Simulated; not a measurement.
# V_Mg (−1) in a 72-atom cell of MgH2 (P4_2/mnm), part 2 of 2

Wanted: the geometry of V_Mg at charge −1 in MgH2 (P4_2/mnm), and the states that it brings. We take a cell of 72 host atoms with 1 Mg taken out.

Plane-wave PAW DFT, PBEsol; relaxation and single points of a defect supercell at fixed charge in a uniform background.

So far: Set-up; Relaxation, PBEsol.

## (2) Relaxation, PBEsol (continued)

Level of this step: plane-wave PAW DFT, PBEsol; relaxation of all atoms of a defect supercell at fixed charge in a uniform background.

Step by step:

```csv
step,energy less that of the first step (eV),largest force component (eV/Å)
1,0.0000,0.7270
2,-0.5599,0.3322
3,-0.6652,0.1644
4,-0.6754,0.0671
5,-0.6704,0.0763
6,-0.6855,0.0140
```

Relaxation step 5 was tried and not accepted.

The atoms that moved most (Å, from the sites as typed, ahead of the random displacement, the mean shift of all atoms taken out):

```csv
atom,dx,dy,dz,length
H15,0.197,-0.049,0.000,0.203
H70,0.055,-0.169,-0.005,0.178
H28,-0.072,0.062,-0.118,0.151
H34,-0.052,0.071,0.102,0.135
H29,-0.082,0.071,-0.024,0.111
H33,-0.073,0.084,0.000,0.111
H35,-0.078,0.075,0.000,0.109
H21,-0.066,0.082,0.025,0.108
```

The largest force component ends at 0.0140 eV/Å, within the tolerance of 0.02 eV/Å. The energy fell by 0.69 eV, counted from the randomly displaced start.

Neighbours of the ideal centre at the end:

```csv
atom,distance (Å)
H15,1.834
H70,1.851
H48,1.992
H54,2.028
H34,2.087
H28,2.094
Mg62,2.922
Mg56,2.933
```

## (3) Levels and charges at this geometry

The relaxed structure is kept and the sampling changed to a 2×2×2 shifted mesh. This run also reports how far each state near the gap is spread, and the spin density at the nuclei.

The sampling is now a 2×2×2 shifted mesh.

Contents of qm1_M1.point/input.yaml:

```yaml
crystal:
  checkpoint: "../qm1_M1.relax.run"
  host: checkpoint
total_charge: -1
basis:
  ecutwfc: 420
  xc_grid: 2
hamiltonian:
  xc: pbesol
kpoints:
  mp_grid: { grid: [2, 2, 2], shift: [0.5, 0.5, 0.5] }
magnetization:
  spin_polarized: true
  initial_magnetization: 1
  spin_locking: { lock_magnetization: hard }
scf:
  occupations: { method: fermi_dirac, width: 0.01 }
  max_iter: 80
output:
  forces: true
  eigenvalues: true
  charged_corrections:
    epsilon: [4.16, 4.16, 4.21]
    static_epsilon: [11.89, 11.89, 8.5]
    defect_position: [0.5, 0.5, 0.666667]
  eigenstates: { localisation: true }
  populations: true
  efg: {}
  band_densities: [{ bands: [v1, v1] }, { bands: [c1, c1] }]
  write_density: true
  write_potential: true
  volumetric_format: npy
  elf: true
checkpoint:
  read: "../qm1_M1.relax.run"
  write: "../qm1_M1.point.run"
  compress: false
  write_wavefunctions: false
  write_every: 100000
```

On the command line:

```
dft run input.yaml --threads 4 --pin off --max-ram 7536MiB --backend cpu --events-out ev --progress --plain --runs-dir out
```

Numbers of over 12 decimals in the logs are rounded to 6 here.

The log of the run:

```text
[...]
crystal.checkpoint: the structure is that of <dir>, a `relax` run, at its step 6: its result, under pbesol at a charge of -1 e; 71 atoms read, 0 with a starting moment; crystal.structure_sha256 for this input is
[...]
Crystal: 71 atoms, lattice volume = 723.489 Å³
Basis set: ecut = 420 eV, 14111 PW (Γ), exchange–correlation on 120×120×128 points (8 copies of the dense FFT grid, shifted against one another)
Bands: 211, of which v1, the nominal top of the filled ones, is band 140 counted from 1 (139 counted from 0)
Symmetry: 1 space group operations
[...]
k-points: 4 of 8 (time reversal used)
[...]
Stability of the state it starts from, as read at its close in the collinear treatment: not read negative (Ritz values of 1 − χ₀K, real part plus size of imaginary part, from 0.97 to 1.1, by its mixing steps under no symmetry); [...]
Starting moments: Σ|m| = 1 μB on 71 of 71 sites; this step starts from the density that it was given
[...]
iter 1 solved again at ethr=2.07e-6 eV; its pass at ethr=3.10e-3 eV (dr2=5.78e-3 eV) is discarded
[...]
SCF iter   9: F=-44733.055933 eV  HF=-44733.055933 eV  |F-HF|=2.40e-10  |Δ(HF+E_count)|=   2.07e-9  Δρ=8.53e-8 (↑8.53e-8 ↓8.10e-8)  dr2=2.24e-10  dr2_m=8.17e-12  M=1.000 μB ∫|m|=1.047 μB  ethr=2.24e-12  ⟨swp⟩=6.0  Hψ=5800  notcnv=0
SCF 1 converged in 9 iterations: F = -44733.055933 eV  dr2 = 2.24e-10
[...]
SCF converged after 9 iterations
[...]
Magnetization: 1.0000 μB (140.0000 up, 139.0000 down)
Absolute magnetization: 1.0464 μB (∫|ρ↑−ρ↓|, with the PAW one-centre terms)
[...]
Per-site moments (μB) at R_I (Å): [(0.00035896, 0.792064), (0.000338101, 0.798694), (0.00606903, 0.792064), [... 68 left out ...]
Free energy (F): -44733.055933 eV
[...]
Internal energy: -44733.055933 eV  (E = F + TS)
E sigma→0 (E₀):  -44733.055933 eV
Entropy (-TS):   -0.000000 eV (-0.000 meV/atom)
Fermi energy:    1.996330 (↑ 3.672768, ↓ 1.968492) eV
[...]
--- Forces (eV/Å), atoms counted from 1 ---
  atom   1  Mg    -0.01140092    -0.00998393    -0.00860174
  atom   2  Mg    -0.00188154     0.00434139    -0.00592575
  [... 4 atoms left out ...]
  atom   7  Mg     0.00067448    -0.00129659     0.02130959
  [... 7 atoms left out ...]
  atom  15  H     -0.02432771     0.00853184    -0.00446738
  [... 12 atoms left out ...]
  atom  28  H     -0.00768797     0.00661100     0.02723128
  [... 5 atoms left out ...]
  atom  34  H     -0.01261454     0.00935351    -0.01883173
  [... 13 atoms left out ...]
  atom  48  H      0.00632841    -0.00933775    -0.00735623
  [... 5 atoms left out ...]
  atom  54  H     -0.00051390     0.00564483     0.00290104
  [... 1 atom left out ...]
  atom  56  Mg     0.02877866    -0.02316762     0.03369433
  [... 5 atoms left out ...]
  atom  62  Mg     0.02306597    -0.02805426    -0.03377886
  [... 4 atoms left out ...]
  atom  67  Mg     0.00373552    -0.00165671    -0.01593852
  [... 2 atoms left out ...]
  atom  70  H     -0.00680903     0.02229937     0.00631443
  [... 1 atom left out ...]
  max |Σ_I F_I| component: 1.34e-6 eV/Å
--- PAW observables at the nuclei: V_zz in 10²¹ V/m², potentials from the cell's mean, atoms counted from 1 ---
  [... 12 lines on atoms farther from the defect left out ...]
  atom   7  Mg V_zz =    -0.801783   η = 0.9340   by run symmetry: allowed
            electrostatic potential = -1096.685404 V   contact ρ = 7762.873774 e/Å³   contact ρ_s (e/Å³): all electrons +0.041518, valence +0.041962
  [... 14 lines on atoms farther from the defect left out ...]
  atom  15  H  V_zz =    +0.336855   η = 0.9026   by run symmetry: allowed
[...]
atom  28  H  V_zz =    +0.864798   η = 0.1499   by run symmetry: allowed
[...]
atom  34  H  V_zz =    +0.846506   η = 0.1581   by run symmetry: allowed
[...]
atom  48  H  V_zz =    +0.720788   η = 0.1880   by run symmetry: allowed
[...]
atom  54  H  V_zz =    +0.755578   η = 0.1721   by run symmetry: allowed
[...]
atom  56  Mg V_zz =    -0.521000   η = 0.9379   by run symmetry: allowed
[...]
atom  62  Mg V_zz =    -0.578130   η = 0.6917   by run symmetry: allowed
[...]
atom  67  Mg V_zz =    -0.833760   η = 0.8352   by run symmetry: allowed
[...]
atom  70  H  V_zz =    +0.356651   η = 0.8974   by run symmetry: allowed
[...]
F Makov-Payne    = n/a  (the rows are of the electrons' constant alone; dft place-levels tells what screens the charge)
[...]
--- Band table (eV; the first three rows and the last of 8) ---
[...]
[... further k-points left out ...]
--- Löwdin populations: 71 sites ---
  site symbol       q [e]    m [muB]
     0     Mg      8.5646     0.0003
     1     Mg      8.5707    -0.0001
  [... 4 atoms left out ...]
     6     Mg      8.5773    -0.0004
  [... 7 atoms left out ...]
    14      H      1.4837     0.1938
  [... 12 atoms left out ...]
    27      H      1.6345     0.0241
  [... 5 atoms left out ...]
    33      H      1.6305     0.0282
  [... 13 atoms left out ...]
    47      H      1.5582     0.1234
  [... 5 atoms left out ...]
    53      H      1.5717     0.1069
  [... 1 atom left out ...]
    55     Mg      8.5795     0.0046
  [... 5 atoms left out ...]
    61     Mg      8.5797     0.0046
  [... 4 atoms left out ...]
    66     Mg      8.5771    -0.0004
  [... 2 atoms left out ...]
    69      H      1.5091     0.1615
  [... 1 atom left out ...]
  spilling = 0.007673 (of n_electrons = 279.000000)
--- Band densities, each state counted as filled ---
  window                                       electrons  max residual (eV)  cut levels
  bands: [v1, v1]                    1.000000 + 1.000000             1.6e-4           0
  bands: [c1, c1]                    1.000000 + 1.000000             1.3e-4           0
```

The job ended after 1.9 min (4 threads of Arm Neoverse V1, shared host; peak memory 3.1 GiB).

Reading the cycles: dr2 is the Hartree energy of the density residual (eV), the measure of convergence; HF is the Harris–Foulkes estimate of the energy, which meets the free energy F at convergence.

Under PBEsol at a 2×2×2 shifted mesh the largest force component on this structure is 0.03 eV/Å.

From eigenstates.tsv, first k-point; energies on the run's zero. The participation number counts the atoms that a state is spread over, of 71; bands count from 0.

```csv
spin,band,energy (eV),occupation,participation,largest share on,share
down,133,1.396,1.00,16.2,H42,0.17
down,134,1.458,1.00,23.6,H68,0.10
down,135,1.575,1.00,26.1,H70,0.10
down,136,1.691,1.00,25.7,H70,0.12
down,137,1.779,1.00,11.8,H54,0.16
down,138,1.831,1.00,14.1,H34,0.17
down,139,2.106,0.00,13.7,H15,0.17
down,140,5.472,0.00,66.6,Mg55,0.02
down,141,6.103,0.00,44.5,Mg50,0.04
down,142,6.140,0.00,52.1,Mg8,0.04
down,143,6.261,0.00,60.5,H64,0.03
up,134,1.377,1.00,20.8,H22,0.13
up,135,1.415,1.00,32.3,H70,0.09
up,136,1.565,1.00,33.1,H54,0.07
up,137,1.650,1.00,12.0,H28,0.19
up,138,1.731,1.00,17.0,H34,0.13
up,139,1.841,1.00,30.3,H70,0.09
up,140,5.459,0.00,66.6,Mg55,0.02
up,141,6.092,0.00,44.5,Mg50,0.04
up,142,6.122,0.00,52.0,Mg8,0.04
up,143,6.249,0.00,60.5,H64,0.03
up,144,6.556,0.00,55.5,H57,0.03
```

Under PBEsol at the first k-point of a 2×2×2 shifted mesh, the highest filled state is spin up, spread over 30 of 71 atoms, and the lowest empty one, 0.27 eV above it, is spin down, spread over 14 of 71 atoms.

Valence electrons by atom (Löwdin), nearest atoms first, with the excess over far atoms of the same element, which can also hold differences between inequivalent host sites (the log counts sites from 0):

| atom | distance from the centre (Å) | electrons | excess |
| --- | --- | --- | --- |
| H15 | 1.83 | 1.484 | -0.192 |
| H70 | 1.85 | 1.509 | -0.166 |
| H48 | 1.99 | 1.558 | -0.117 |
| H54 | 2.03 | 1.572 | -0.104 |
| H34 | 2.09 | 1.630 | -0.045 |
| H28 | 2.09 | 1.634 | -0.041 |
| Mg62 | 2.92 | 8.580 | 0.009 |
| Mg56 | 2.93 | 8.580 | 0.009 |

The largest moments in the atoms' spheres: H15 0.14, H70 0.12, H48 0.09, H54 0.07, H34 0.02, H28 0.02 μB.

Contact couplings A = (2/3) μ0 ge μB gN μN ρs / (2S h), for each element's most abundant magnetic isotope:

| atom | isotope | distance from the centre (Å) | contact spin density (e/Å³) | A (MHz) |
| --- | --- | --- | --- | --- |
| H15 | 1H | 1.83 | 0.450 | 298.2 |
| H70 | 1H | 1.85 | 0.377 | 249.9 |
| H48 | 1H | 1.99 | 0.287 | 190.2 |
| H54 | 1H | 2.03 | 0.249 | 165.2 |
| H34 | 1H | 2.09 | 0.0694 | 46.0 |
| H28 | 1H | 2.09 | 0.0595 | 39.4 |
| H53 | 1H | 3.48 | 0.0532 | 35.2 |
| H51 | 1H | 3.45 | 0.0531 | 35.2 |
| H16 | 1H | 3.99 | 0.0416 | 27.6 |
| H10 | 1H | 3.99 | 0.0395 | 26.1 |

Spin density in the ab plane at fractional z = 0.667, through the centre, with atoms of Mg and H within 0.45 Å of it.

Ten even steps from '0' (0.00 e/Å³) to '9' (0.23 e/Å³), each cell a mean:
```
0000000000000000000000000
0000000000000000000000000
0000000000000000000000000
0000000000000000000000000
0000000000000000000000000
0000000000000000000000000
0000000000000000110000000
0000000000000001331000000
0000000000000002751000000
0000000000000001321000000
0000000000000000000000000
0000000000000000000000000
0000000000000000000000000
0000000000000000000000000
0000000124200000000000000
0000000159400000000001000
0000000135200000000000000
0000000011000000000000000
0000000000000000000000000
0000000000000000000000000
0000000000000000100000000
0000000000000000000000000
0000000000000000000000000
0000000000000000000000000
```
Columns run along a (9.0 Å), rows up along b (9.0 Å). Atoms in or near the plane, at fractional coordinates: Mg at (0.00, 0.00), H at (0.37, 0.34), H at (0.15, 0.15), Mg at (0.00, 0.50), H at (0.34, 0.86), H at (0.14, 0.66), Mg at (0.50, 0.00), H at (0.85, 0.34), H at (0.66, 0.14), H at (0.85, 0.85), H at (0.66, 0.63).

Valence density in the ab plane at fractional z = 0.667, through the centre, with atoms of Mg and H within 0.45 Å of it. It is the smooth field of the valence electrons, not physical close to the nuclei.

Values in e/Å³, 13 rows by 16 columns, each cell a mean:
```
 7  0  0  0  0  0  0  4  7  0  0  0  0  0  0  4
 0  0  0  0  0  1  0  0  0  0  0  0  0  1  1  0
 0  0  0  0  0  0  0  0  0  0  0  0  0  1  0  0
 0  0  0  0  0  0  0  0  0  0  0  0  0  0  0  0
 0  0  1  0  0  0  0  0  0  0  1  1  0  0  0  0
 4  0  0  0  0  0  0  0  0  0  0  0  0  0  0  2
15  1  0  0  0  0  0  0  0  0  0  0  0  0  0  8
 1  0  0  0  0  0  0  0  0  0  0  0  0  0  0  0
 0  0  0  0  0  1  1  0  0  0  0  0  0  1  1  0
 0  0  0  0  0  0  0  0  0  0  0  0  0  0  0  0
 0  0  1  0  0  0  0  0  0  0  1  0  0  0  0  0
 0  0  1  0  0  0  0  0  0  0  1  0  0  0  0  0
13  1  0  0  0  0  0  7 12  1  0  0  0  0  0  7
```
Columns run along a (9.0 Å), rows up along b (9.0 Å). Atoms in or near the plane, at fractional coordinates: Mg at (0.00, 0.00), H at (0.37, 0.34), H at (0.15, 0.15), Mg at (0.00, 0.50), H at (0.34, 0.86), H at (0.14, 0.66), Mg at (0.50, 0.00), H at (0.85, 0.34), H at (0.66, 0.14), H at (0.85, 0.85), H at (0.66, 0.63).

Electrostatic potential energy in the ab plane at fractional z = 0.667, through the centre, with atoms of Mg and H within 0.45 Å of it. With pseudopotentials it is smooth inside the atoms' cores, unlike the true potential.

Ten even steps from '_' (-45 eV) to '@' (9 eV), each cell a mean:
```
__..**%%@@@@@@@@@@%%**..____==%%@@@@@@@@@@@@%%++__
==**%%%%@@@@@@@@%%%%%%**==++##%%@@@@@@@@@@@@%%##++
%%%%%%@@@@@@@@%%==++%%%%%%%%%%@@@@@@@@@@##++##%%%%
@@@@@@@@@@@@@@##::==@@@@@@@@@@@@@@@@@@@@++..**@@@@
@@@@@@@@@@@@@@%%##%%@@@@@@@@@@@@@@@@@@@@%%##%%@@@@
@@@@@@@@@@@@@@@@@@@@@@@@@@@@@@@@@@@@@@@@@@@@@@@@@@
@@@@@@%%%%@@@@@@@@@@@@@@@@@@@@@@@@@@@@@@@@@@@@@@@@
@@@@%%::==%%@@@@@@@@@@@@@@@@@@%%**##@@@@@@@@@@@@@@
%%%%%%==++@@@@@@@@@@@@@@@@@@@@##__==%%@@@@@@@@@@%%
**##%%%%@@@@@@@@@@@@@@@@@@@@@@%%**##@@@@@@@@%%%%##
__--##%%@@@@@@@@@@@@@@@@@@@@@@@@@@@@@@@@@@@@%%**::
__..**%%@@@@@@@@@@@@@@@@@@@@@@@@@@@@@@@@@@@@##==__
__::**%%@@@@@@@@@@@@@@@@@@@@@@@@@@@@@@@@@@@@%%++__
==**%%%%@@@@@@@@@@@@@@@@@@@@@@@@@@@@@@@@@@@@%%##++
%%%%%%@@@@@@@@@@%%**%%@@@@@@@@@@@@@@@@@@%%**##%%%%
@@@@@@@@@@@@@@@@**__**@@@@@@@@@@@@@@@@@@**__++@@@@
@@@@@@@@@@@@@@@@%%**%%@@@@@@@@@@@@@@@@@@%%**%%@@@@
@@@@@@@@@@@@@@@@@@@@@@@@@@@@@@@@@@@@@@@@@@@@@@@@@@
@@@@@@%%%%%%@@@@@@@@@@@@@@@@@@@@@@%%@@@@@@@@@@@@@@
@@@@%%++--%%@@@@@@@@@@@@@@@@@@%%==**%%@@@@@@@@@@@@
%%%%%%==--%%@@@@@@@@@@%%%%%%%%##..++@@@@@@@@@@@@%%
**##%%%%%%@@@@@@@@@@%%##**##%%%%##%%@@@@@@@@%%%%##
..==##%%@@@@@@@@@@%%##==..::**%%@@@@@@@@@@@@%%**::
__..**%%@@@@@@@@@@%%**______--##@@@@@@@@@@@@##==__
```
Columns run along a (9.0 Å; values clipped at the 3rd and 97th percentile), rows up along b (9.0 Å). Atoms in or near the plane, at fractional coordinates: Mg at (0.00, 0.00), H at (0.37, 0.34), H at (0.15, 0.15), Mg at (0.00, 0.50), H at (0.34, 0.86), H at (0.14, 0.66), Mg at (0.50, 0.00), H at (0.85, 0.34), H at (0.66, 0.14), H at (0.85, 0.85), H at (0.66, 0.63).

From the caveats of place-levels on the PBEsol run of this state at a 2×2×2 shifted mesh, each cut to its opening words:

- charge −1 (1 μB): it parts from the run at its places by a charge that spreads by about 2.1 Å along one vector (1.6 Å or more is wide), by the spins about the atoms, where the [...]
- charge −1 (1 μB): its displacements don't fall off away from the defect: farther atoms stand 0.017 Å off the host's places

## (4) Results

```json
{
  "charge": "−1",
  "total moment": "1.00 μB, locked in the input",
  "energy gained in the first finished relaxation of this state as set up": "0.69 eV, from the randomly displaced start",
  "largest displacement from the ideal sites": "0.20 Å",
  "atoms nearest to the centre": "H 1.83, H 1.85, H 1.99, H 2.03, H 2.09, H 2.09 Å",
  "highest filled state at the first k-point": "spin up, spread over 30 of 71 atoms",
  "lowest empty state at the first k-point": "0.27 eV above it, spin down, spread over 14 of 71 atoms",
  "largest moment in an atom's sphere": "0.14 μB on H15"
}
```

In words: At charge −1 the cell relaxes by 0.69 eV from its start (a figure that depends in part on that start) in its first finished relaxation; after the last one (PBEsol) atoms stand up to 0.20 Å from the ideal sites; at the first k-point the highest filled state is spread over 30 of 71 atoms and the lowest empty one lies 0.27 eV above it. place-levels (PBEsol) holds charge −1 at 1 μB, and puts (0/−1) at 4.00 eV (no change of the lowest state) and (−1/−2) at 0.87 eV (no change of the lowest state) above the valence top, with a gap of 3.47 eV. The energy fell by 0.685 eV from the randomly displaced start; against the sites as typed, H15 ends farthest off, by 0.20 Å, once the mean shift is taken out. Against a neutral run at the same places, place-levels reads the difference in charge as wide (2.10 Å where it is widest against the cell, wide from 1.55 Å); the carrier so read can be that of either run. Keep in mind: the images are only 9.0 Å apart; PBEsol makes the gap too small and tends to spread out bound carriers.

[Logs are printed without paths, hosts, clocks, repeated set-up lines and the standing remarks that a program may print on its own settings, such as how far it seeks lower states.]

[Hosts, paths, dates, database ids (printed as entryN), source tags and the programs' standing remarks are cut or masked in the printed files.]

[A defect's name tells the site on which it was built; relaxed atoms can leave that site.]

[For some hosts the program warned that the k-mesh of the response run may be too coarse for force constants and the static dielectric constant; such warnings are not shown here.]
